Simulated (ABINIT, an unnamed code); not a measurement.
# GaS (P6_3/mmc): zone-centre phonons, part 3 of 3

Aim: the zone-centre modes of GaS (P6_3/mmc).

ABINIT 10.8.3; DFT LDA, scalar-relativistic, plane waves, HGH norm-conserving pseudopotentials.

So far. Step 5 (Linear response at Γ): The acoustic modes at Γ come out as far as 3.1 cm⁻¹ from zero, where they should vanish, a small numerical error; the Born charges miss their sum rule by 0.61 e, too much: mesh or cutoff is short for the field response. Step 6 (Zone-centre analysis): Before neutrality was imposed the Born charges missed it by 0.61 e, so ε₀, the LO modes and the intensities above are not converged in mesh or cutoff. The relaxed cell has a = 3.493, c = 15.123 Å (conventional setting).

**7. Sum rules set otherwise (asr 0)**

Without the rule the raw error of the acoustic modes shows.

anaddb.abi reads:

```
ddb_filepath "gamma_DDB"
output_file "anaddb.abo"
outdata_prefix "anaddb"
asr 0
chneut 0
enunit 2
eivec 1
nph1l 1
qph1l 0.0 0.0 0.0 1.0
dieflag 1
nph2l 3
qph2l 
    1.0 0.0 0.0 0.0
    0.0 0.0 1.0 0.0
    1.0 1.0 1.0 0.0
```

mrgddb.in reads:

```
gamma_DDB
merged
2
dfpt_gammao_DS2_DDB
gso_DDB
```

Started as:

```sh
$ mrgddb < mrgddb.in > mrgddb.log
$ OMP_NUM_THREADS=1 anaddb anaddb.abi > anaddb.log
```

anaddb.abo, the main output file:

```text
[banners, grids, parts of the stress and lines that vanish by symmetry left out]
-outvars_anaddb: echo values of input variables ----------------------

 Flags :
[...]
Dielectric Tensor and Effective Charges
[...]
Effective charge tensors after
[...]
Phonon wavevector (reduced coordinates) :  0.00000  0.00000  0.00000
 Phonon energies in Hartree :
[...]
Phonon energies in meV     :
-  3.328809E-01  3.328809E-01  3.855652E-01  2.805042E+00  2.805042E+00
-  5.307236E+00  9.263647E+00  9.263647E+00  9.555731E+00  9.555731E+00
-  2.259119E+01  2.337353E+01  3.634302E+01  3.634302E+01  3.642089E+01
-  3.642089E+01  3.687672E+01  3.687672E+01  3.695865E+01  3.695865E+01
-  4.074444E+01  4.279056E+01  4.591091E+01  4.602414E+01
 Phonon frequencies in cm-1    :
-  2.684865E+00  2.684866E+00  3.109793E+00  2.262419E+01  2.262419E+01
-  4.280574E+01  7.471636E+01  7.471636E+01  7.707217E+01  7.707217E+01
-  1.822102E+02  1.885202E+02  2.931262E+02  2.931262E+02  2.937543E+02
-  2.937543E+02  2.974308E+02  2.974308E+02  2.980916E+02  2.980916E+02
-  3.286261E+02  3.451291E+02  3.702964E+02  3.712097E+02
 Phonon frequencies in Thz     :
-  8.049024E-02  8.049025E-02  9.322925E-02  6.782562E-01  6.782562E-01
-  1.283284E+00  2.239940E+00  2.239940E+00  2.310565E+00  2.310565E+00
-  5.462525E+00  5.651694E+00  8.787702E+00  8.787702E+00  8.806531E+00
-  8.806531E+00  8.916752E+00  8.916752E+00  8.936563E+00  8.936563E+00
-  9.851962E+00  1.034671E+01  1.110121E+01  1.112859E+01
 Phonon energies in Kelvin  :
-  3.862922E+00  3.862923E+00  4.474298E+00  3.255116E+01  3.255116E+01
-  6.158791E+01  1.075002E+02  1.075002E+02  1.108897E+02  1.108897E+02
-  2.621598E+02  2.712385E+02  4.217432E+02  4.217432E+02  4.226468E+02
-  4.226468E+02  4.279366E+02  4.279366E+02  4.288874E+02  4.288874E+02
-  4.728196E+02  4.965638E+02  5.327739E+02  5.340879E+02
[...]
-  1  0.00000000E+00 -1.16084778E-03  0.00000000E+00
-     0.00000000E+00  0.00000000E+00  0.00000000E+00
-  2  0.00000000E+00 -1.16084778E-03  0.00000000E+00
-     0.00000000E+00  0.00000000E+00  0.00000000E+00
-  3  0.00000000E+00 -1.16084778E-03  0.00000000E+00
-     0.00000000E+00  0.00000000E+00  0.00000000E+00
-  4  0.00000000E+00 -1.16084778E-03  0.00000000E+00
-     0.00000000E+00  0.00000000E+00  0.00000000E+00
-  5  0.00000000E+00 -1.16054447E-03  0.00000000E+00
-     0.00000000E+00  0.00000000E+00  0.00000000E+00
-  6  0.00000000E+00 -1.16054447E-03  0.00000000E+00
-     0.00000000E+00  0.00000000E+00  0.00000000E+00
-  7  0.00000000E+00 -1.16054447E-03  0.00000000E+00
-     0.00000000E+00  0.00000000E+00  0.00000000E+00
-  8  0.00000000E+00 -1.16054447E-03  0.00000000E+00
-     0.00000000E+00  0.00000000E+00  0.00000000E+00
[...]
-  1  1.16084778E-03  0.00000000E+00  0.00000000E+00
-     0.00000000E+00  0.00000000E+00  0.00000000E+00
-  2  1.16084778E-03  0.00000000E+00  0.00000000E+00
-     0.00000000E+00  0.00000000E+00  0.00000000E+00
[...]
-     0.00000000E+00  0.00000000E+00  0.00000000E+00
[...]
-     0.00000000E+00  0.00000000E+00  0.00000000E+00
[...]
-     0.00000000E+00  0.00000000E+00  0.00000000E+00
[...]
-     0.00000000E+00  0.00000000E+00  0.00000000E+00
[...]
-  7  1.74431903E-03  0.00000000E+00  0.00000000E+00
-     0.00000000E+00  0.00000000E+00  0.00000000E+00
-  8  1.74431903E-03  0.00000000E+00  0.00000000E+00
-     0.00000000E+00  0.00000000E+00  0.00000000E+00
[...]
-  1  0.00000000E+00 -7.87038809E-04  0.00000000E+00
-     0.00000000E+00  0.00000000E+00  0.00000000E+00
-  2  0.00000000E+00 -7.87038809E-04  0.00000000E+00
-     0.00000000E+00  0.00000000E+00  0.00000000E+00
-  3  0.00000000E+00 -7.87038809E-04  0.00000000E+00
-     0.00000000E+00  0.00000000E+00  0.00000000E+00
-  4  0.00000000E+00 -7.87038809E-04  0.00000000E+00
-     0.00000000E+00  0.00000000E+00  0.00000000E+00
[...]
-     1         -0.000001     0.213356     0.000000     0.213356
-     2         -0.213356    -0.000001     0.000000     0.213356
[...]
-     4         -0.000000     0.000000     0.000000     0.000000
-     5          0.000000    -0.000000     0.000000     0.000000
[...]
-   1     Real    0.0000E+00  4.9061E-07  0.0000E+00 -1.2549E-12  0.0000E+00  0.0000E+00  4.9061E-07
[...]
-   2     Real    4.9061E-07  0.0000E+00  0.0000E+00  1.2549E-12  0.0000E+00  0.0000E+00  4.9061E-07
[...]
-   4     Real    0.0000E+00  0.0000E+00  0.0000E+00  0.0000E+00  0.0000E+00  0.0000E+00  0.0000E+00
[...]
-   5     Real    0.0000E+00  0.0000E+00  0.0000E+00  0.0000E+00  0.0000E+00  0.0000E+00  0.0000E+00
[...]
-  19     Real    0.0000E+00  0.0000E+00  0.0000E+00  0.0000E+00  0.0000E+00  0.0000E+00  0.0000E+00
[...]
-  20     Real    0.0000E+00  0.0000E+00  0.0000E+00  0.0000E+00  0.0000E+00  0.0000E+00  0.0000E+00
[...]
Phonon at Gamma, with non-analyticity in the
[...]
Phonon energies in Hartree :
[...]
Phonon energies in meV     :
[...]
Phonon frequencies in cm-1    :
[...]
Phonon frequencies in Thz     :
[...]
Phonon energies in Kelvin  :
[...]
Phonon at Gamma, with non-analyticity in the
[...]
Phonon energies in Hartree :
[...]
Phonon energies in meV     :
[...]
Phonon frequencies in cm-1    :
[...]
Phonon frequencies in Thz     :
[...]
Phonon energies in Kelvin  :
[...]
Phonon at Gamma, with non-analyticity in the
[...]
Phonon energies in Hartree :
[...]
Phonon energies in meV     :
[...]
Phonon frequencies in cm-1    :
[...]
Phonon frequencies in Thz     :
[...]
Phonon energies in Kelvin  :
[...]
-  2.621598E+02  2.712385E+02  4.217432E+02  4.217432E+02  4.226468E+02
-  4.226468E+02  4.279366E+02  4.288874E+02  4.288874E+02  4.650823E+02
[...]
-  7  1.71861038E-03  0.00000000E+00  0.00000000E+00
-     0.00000000E+00  0.00000000E+00  0.00000000E+00
-  8 -1.71861038E-03  0.00000000E+00  0.00000000E+00
-     0.00000000E+00  0.00000000E+00  0.00000000E+00
[...]
Direction                     Dielectric constant
[...]
0.00000   0.00000   1.00000      5.90903761
   1.00000   1.00000   1.00000      8.99938478
-
```

This step gave:

```
lowest optical zone-centre mode : 22.62 cm⁻¹
mean static dielectric constant : 8.999
```

Zone-centre frequencies as printed; negative means imaginary. Modes:

```
mode  frequency (cm⁻¹)
   1              2.68
   2              2.68
   3              3.11
   4             22.62
   5             22.62
   6             42.81
   7             74.72
   8             74.72
   9             77.07
  10             77.07
  11             182.2
  12             188.5
  13             293.1
  14             293.1
  15             293.8
  16             293.8
  17             297.4
  18             297.4
  19             298.1
  20             298.1
  21             328.6
  22             345.1
  23             370.3
  24             371.2
```

**8. Results**

```
space group after relaxation                                                            : P6_3/mmc
volume per atom                                                                         : 20.0 Å³
highest optical zone-centre mode (no LO-TO term)                                        : 371.2 cm⁻¹
lowest optical zone-centre mode                                                         : 22.5 cm⁻¹
highest mode moved by the LO-TO term (probably not converged in the k mesh)             : 354.6 cm⁻¹
mean high-frequency dielectric constant (probably not converged in the k mesh)          : 6.71
largest Born charge in size (third of the trace) (probably not converged in the k mesh) : 1.85 e
mean static dielectric constant (probably not converged in the k mesh)                  : 8.95
imaginary optical modes at the zone centre (no q mesh in this session)                  : none
```

In words: At the LDA level the optical modes of GaS (P6_3/mmc) at the zone centre (no LO-TO term) run from 22 to 371 cm⁻¹. The base run prints -0.48 GPa, mostly the error of a finite basis; the relaxation, with a smoothed and higher cutoff, had brought the cell to rest. Along the directions run, the highest mode that the macroscopic field moves lies at 355 cm⁻¹. Lattice motion raises the mean dielectric constant from 6.714 to 8.947. The Born charges miss their sum rule by 0.61 e, a sign that the k mesh or the cutoff is short for the field response. ε∞, the Born charges and what follows from them are probably not converged in the k mesh. These are harmonic frequencies at zero temperature: anharmonic shifts and linewidths and thermal expansion are left out. The HGH files keep few electrons and have no core correction, which is cheap but rough for Ga.

[Host names and launcher messages were left out of these logs when they were recorded.]

[Logs are printed without paths, hosts, clocks, repeated set-up lines and the standing remarks that a program may print on its own settings, such as how far it seeks lower states.]

[Hosts, paths, dates, database ids (printed as entryN), source tags and the programs' standing remarks are cut or masked in the printed files.]
